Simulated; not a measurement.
# The vacancy V_O (site 1) in ZrO2 (P2_1/c) at charge +1, part 2 of 2

Aim: the structure, spin and electronic states of V_O (site 1) in ZrO2 (P2_1/c) with charge +1. The model is a cell of 96 host atoms with 1 O taken out.

Plane-wave PAW DFT, r2SCAN; relaxation and single points of a defect supercell at fixed charge in a uniform background.

So far: The starting structure; Geometry, r2SCAN.

## (3) Single point

Level of this step: plane-wave PAW DFT, r2SCAN; single point of a charged defect supercell on the structure relaxed with r2SCAN; PAW set soft_1.

The relaxed structure is kept and the sampling changed to a 2×2×2 shifted mesh. This run also reports how far each state near the gap is spread, and the spin density at the nuclei.

The sampling is now a 2×2×2 shifted mesh.

The input, qp1_M1.point/input.yaml:

```yaml
crystal:
  checkpoint: "../qp1_M1.relax.run"
  host: checkpoint
total_charge: 1
basis:
  ecutwfc: 500
  xc_grid: 2
hamiltonian:
  xc: r2scan
  pseudopotentials: { kind: paw, paw: { folder: soft_1 } }
kpoints:
  mp_grid: { grid: [2, 2, 2], shift: [0.5, 0.5, 0.5] }
magnetization:
  spin_polarized: true
  initial_magnetization: 1
  spin_locking: { lock_magnetization: hard }
scf:
  occupations: { method: fermi_dirac, width: 0.01 }
  max_iter: 60
output:
  forces: true
  eigenvalues: true
  charged_corrections:
    epsilon: [[5.41, 0.0, 0.17], [0.0, 5.46, 0.0], [0.17, 0.0, 5.06]]
    static_epsilon: [[24.57, 0.0, 1.56], [0.0, 22.75, 0.0], [1.56, 0.0, 17.9]]
    defect_position: [0.465398, 0.416844, 0.577988]
  eigenstates: { localisation: true }
  populations: true
  efg: {}
checkpoint:
  read: "../qp1_M1.relax.run"
  write: "../qp1_M1.point.run"
  compress: false
  write_wavefunctions: false
  write_every: 100000
```

Started as:

```
dft run input.yaml --threads 8 --pin off --max-ram 15073MiB --backend cpu --events-out ev --progress --plain --runs-dir out
```

Numbers of over 12 decimals in the logs are rounded to 6 here.

Output:

```text
[...]
crystal.checkpoint: the structure is that of <dir>, a `relax` run, at its step 6: its result, under r2scan at a charge of 1 e; 95 atoms read, 0 with a starting moment; crystal.structure_sha256 for this input is
Zr: output.efg is read without spin–orbit coupling, which moves field gradients at and beside such atoms by some per cent and up to a factor of two; PAW files take it under magnetization.noncollinear and magnetization.spin_orbit
[...]
Crystal: 95 atoms, lattice volume = 1132.759 Å³
Basis set: ecut = 500 eV, 28759 PW (Γ), exchange–correlation on 160×160×160 points (8 copies of the dense FFT grid, shifted against one another)
Bands: 476, of which v1, the nominal top of the filled ones, is band 381 counted from 1 (380 counted from 0)
Symmetry: 1 space group operations
[...]
k-points: 4 of 8 (time reversal used)
[...]
Stability of the state it starts from, as read at its close in the collinear treatment: not read, because the mixer in use, unlike msr1, does not test its closes by its own steps (another_mixer); its run was given moments
Starting moments: Σ|m| = 1 μB on 95 of 95 sites; this step starts from the density that it was given
[...]
SCF iter   5: F=-170265.170564 eV  HF=-170265.170564 eV  |F-HF|=7.57e-10  |Δ(HF+E_count)|=   4.14e-8  Δρ=1.24e-6 (↑1.24e-6 ↓1.19e-6)  dr2=5.49e-8  dr2_τ=6.81e-10  dr2_m=4.12e-10  M=1.000 μB ∫|m|=1.049 μB  ethr=1.31e-11  ⟨swp⟩=5.6  Hψ=11478  notcnv=0
SCF 1 converged in 5 iterations: F = -170265.170564 eV  dr2 = 5.49e-8
[...]
this state was not tested for a lower state beside it, because the mixer in use, unlike msr1, does not test its closes by its own steps (another_mixer; see scf.mixing.algorithm and scf.lower_state_search)
SCF converged after 5 iterations
Magnetization: 1.0000 μB (381.0000 up, 380.0000 down)
Absolute magnetization: 1.0558 μB (∫|ρ↑−ρ↓|, with the PAW one-centre terms)
[...]
Per-site moments (μB) at R_I (Å): [(0.058714, 0.844658), (0.000950395, 0.846759), (0.00190136, 0.847364), [... 92 left out ...]
Free energy (F): -170265.170564 eV
[...]
Internal energy: -170265.170564 eV  (E = F + TS)
E sigma→0 (E₀):  -170265.170564 eV
Fermi energy:    13.176710 (↑ 13.349529, ↓ 11.866235) eV
[...]
--- Forces (eV/Å), atoms counted from 1 ---
  atom   1  Zr     0.00301322    -0.00358062     0.00194504
  atom   2  Zr    -0.00397732     0.00150448     0.01039456
  [... 7 atoms left out ...]
  atom  10  O     -0.00565965     0.00016893    -0.00272764
  atom  11  O     -0.00251353    -0.00330938    -0.00066543
  [... 2 atoms left out ...]
  atom  14  Zr    -0.00643540     0.00021748    -0.00481717
  [... 8 atoms left out ...]
  atom  23  O     -0.00269742    -0.00457665     0.00745551
  [... 18 atoms left out ...]
  atom  42  O     -0.00029402    -0.00280156     0.00216401
  [... 22 atoms left out ...]
  atom  65  O      0.00484056    -0.00018865    -0.00392850
  [... 10 atoms left out ...]
  atom  76  O      0.00393534     0.00170053    -0.00279721
  [... 10 atoms left out ...]
  atom  87  Zr     0.00356110     0.00454390     0.00035401
  [... 1 atom left out ...]
  atom  89  O     -0.00198971     0.00410282     0.00051726
  [... 6 atoms left out ...]
  max |Σ_I F_I| component: 1.98e-3 eV/Å
--- PAW observables at the nuclei: V_zz in 10²¹ V/m², potentials from the cell's mean, atoms counted from 1 ---
  atom   1  Zr V_zz =   +10.287926   η = 0.7733   by run symmetry: allowed
            electrostatic potential = -5924.639872 V   contact ρ = 508396.985672 e/Å³   contact ρ_s (e/Å³): all electrons +0.445521, valence +0.554440
  [... 16 lines on atoms farther from the defect left out ...]
  atom  10  O  V_zz =    +1.193559   η = 0.6848   by run symmetry: allowed
[...]
atom  11  O  V_zz =    -1.637276   η = 0.8290   by run symmetry: allowed
[...]
atom  14  Zr V_zz =   +14.680871   η = 0.4163   by run symmetry: allowed
[...]
atom  23  O  V_zz =    -1.267770   η = 0.6628   by run symmetry: allowed
[...]
atom  42  O  V_zz =    +1.218619   η = 0.2359   by run symmetry: allowed
[...]
atom  65  O  V_zz =    -1.157030   η = 0.4361   by run symmetry: allowed
[...]
atom  76  O  V_zz =    -1.950499   η = 0.9749   by run symmetry: allowed
[...]
atom  87  Zr V_zz =   +13.203096   η = 0.4897   by run symmetry: allowed
[...]
atom  89  O  V_zz =    +1.270163   η = 0.4892   by run symmetry: allowed
[...]
F Makov-Payne    = n/a  (the rows are of the electrons' constant alone; dft place-levels tells what screens the charge)
[...]
--- Band table (eV; the first three rows and the last of 8) ---
[...]
[... further k-points left out ...]
--- Löwdin populations: 95 sites ---
  site symbol       q [e]    m [muB]
     0     Zr     10.5612     0.2465
     1     Zr     10.4352     0.0026
  [... 7 atoms left out ...]
     9      O      6.7481     0.0092
    10      O      6.7066     0.0038
  [... 2 atoms left out ...]
    13     Zr     10.5290     0.2129
  [... 8 atoms left out ...]
    22      O      6.7063     0.0126
  [... 18 atoms left out ...]
    41      O      6.7500     0.0039
  [... 22 atoms left out ...]
    64      O      6.7070     0.0058
  [... 10 atoms left out ...]
    75      O      6.6975    -0.0009
  [... 10 atoms left out ...]
    86     Zr     10.5746     0.3067
  [... 1 atom left out ...]
    88      O      6.7030     0.0014
  [... 6 atoms left out ...]
  spilling = 0.004214 (of n_electrons = 761.000000)
```

Run time: 6 min. Hardware: 8 threads of Arm Neoverse V1, shared host; peak memory 11 GiB.

Under r2SCAN at a 2×2×2 shifted mesh the largest force component on this structure is 0.01 eV/Å.

From eigenstates.tsv, first k-point; energies on the run's zero. The participation number counts the atoms that a state is spread over, of 95; bands count from 0.

```csv
spin,band,energy (eV),occupation,participation,largest share on,share
down,374,9.491,1.00,50.3,O88,0.05
down,375,9.540,1.00,44.9,O53,0.04
down,376,9.608,1.00,62.0,O34,0.03
down,377,9.638,1.00,38.3,O46,0.04
down,378,9.776,1.00,18.3,O53,0.09
down,379,9.861,1.00,20.3,O5,0.06
down,380,13.869,0.00,9.1,Zr87,0.21
down,381,14.241,0.00,61.2,Zr87,0.03
down,382,14.343,0.00,59.3,Zr3,0.04
down,383,14.398,0.00,49.8,Zr14,0.06
down,384,14.501,0.00,43.4,Zr14,0.07
up,375,9.537,1.00,44.7,O53,0.04
up,376,9.605,1.00,61.7,O34,0.03
up,377,9.636,1.00,37.9,O46,0.04
up,378,9.771,1.00,18.2,O53,0.09
up,379,9.860,1.00,20.2,O5,0.06
up,380,12.486,1.00,7.9,Zr87,0.24
up,381,14.221,0.00,55.3,Zr87,0.05
up,382,14.321,0.00,53.9,Zr14,0.05
up,383,14.365,0.00,40.3,Zr14,0.09
up,384,14.463,0.00,41.6,Zr14,0.08
up,385,14.561,0.00,56.8,Zr72,0.03
```

Under r2SCAN at the first k-point of a 2×2×2 shifted mesh, the highest filled state is spin up, spread over 8 of 95 atoms, and the lowest empty one, 1.38 eV above it, is spin down, spread over 9 of 95 atoms.

Valence electrons by atom (Löwdin), nearest atoms first, with the excess over far atoms of the same element, which can also hold differences between inequivalent host sites (the log counts sites from 0):

```csv
atom,distance from the centre (Å),electrons,excess
Zr14,2.16,10.529,0.093
Zr87,2.16,10.575,0.139
Zr1,2.23,10.561,0.125
O10,2.37,6.748,0.028
O76,2.51,6.697,-0.022
O23,2.65,6.706,-0.013
O11,2.75,6.707,-0.013
O89,2.77,6.703,-0.017
```

The largest moments in the atoms' spheres: Zr87 0.07, Zr1 0.06, Zr14 0.04, O10 0.02, O23 0.02, O21 0.01 μB.

Isotropic hyperfine couplings from the contact spin densities (Fermi contact term with core polarisation, no dipolar part), the largest:

```csv
atom,isotope,distance from the centre (Å),contact spin density (e/Å³),A (MHz)
Zr87,91Zr,2.16,1.34,-82.8
Zr14,91Zr,2.16,1.02,-63.1
Zr1,91Zr,2.23,0.446,-27.5
O21,17O,4.27,0.158,-14.2
O23,17O,2.65,0.0982,-8.8
O10,17O,2.37,0.0899,-8.1
Zr3,91Zr,4.27,0.107,-6.6
O11,17O,2.75,0.0718,-6.4
O32,17O,4.22,0.0717,-6.4
Zr74,91Zr,4.55,0.0999,-6.2
```

From the caveats of place-levels on the r2SCAN run of this state at a 2×2×2 shifted mesh, each cut to its opening words:

- charge +1 (1 μB): flagged: stability check not made

## (4) Results

```
charge                                                                 : +1
total moment                                                           : 1.00 μB, locked in the input
energy gained in the first finished relaxation of this state as set up : 2.67 eV, from the randomly displaced start
largest displacement from the ideal sites                              : 0.18 Å
atoms nearest to the centre                                            : Zr 2.16, Zr 2.16, Zr 2.23, O 2.37, O 2.51, O 2.65 Å
correction by place-levels, image charge and alignment (r2SCAN)        : 0.01 eV
highest filled state at the first k-point                              : spin up, spread over 8 of 95 atoms
lowest empty state at the first k-point                                : 1.38 eV above it, spin down, spread over 9 of 95 atoms
largest contact hyperfine coupling                                     : -83 MHz (91Zr, Zr87)
```

What this shows: At charge +1 the cell relaxes by 2.67 eV from its start (a figure that depends in part on that start) in its first finished relaxation; after the last one (r2SCAN) atoms stand up to 0.18 Å from the ideal sites; at the first k-point the highest filled state is spread over 8 of 95 atoms and the lowest empty one lies 1.38 eV above it. place-levels (r2SCAN) holds charge +1 at 1 μB, and puts (+2/+1) at 2.87 eV and (+1/0) at 3.40 eV above the valence top, with a gap of 4.16 eV. The energy fell by 2.665 eV from the randomly displaced start; against the sites as typed, O10 ends farthest off, by 0.18 Å, once the mean shift is taken out. Against a neutral run at the same places, place-levels reads the difference in charge as narrow (1.39 Å where it is widest against the cell, wide from 1.81 Å); the carrier so read can be that of either run. Limits: r2SCAN makes the gap too small and tends to spread out bound carriers.

[Logs are printed without paths, hosts, clocks, repeated set-up lines and the standing remarks that a program may print on its own settings, such as how far it seeks lower states.]

[Hosts, paths, dates, database ids (printed as entryN), source tags and the programs' standing remarks are cut or masked in the printed files.]

[A defect's name tells the site on which it was built; relaxed atoms can leave that site.]

[For some hosts the program warned that the k-mesh of the response run may be too coarse for force constants and the static dielectric constant; such warnings are not shown here.]
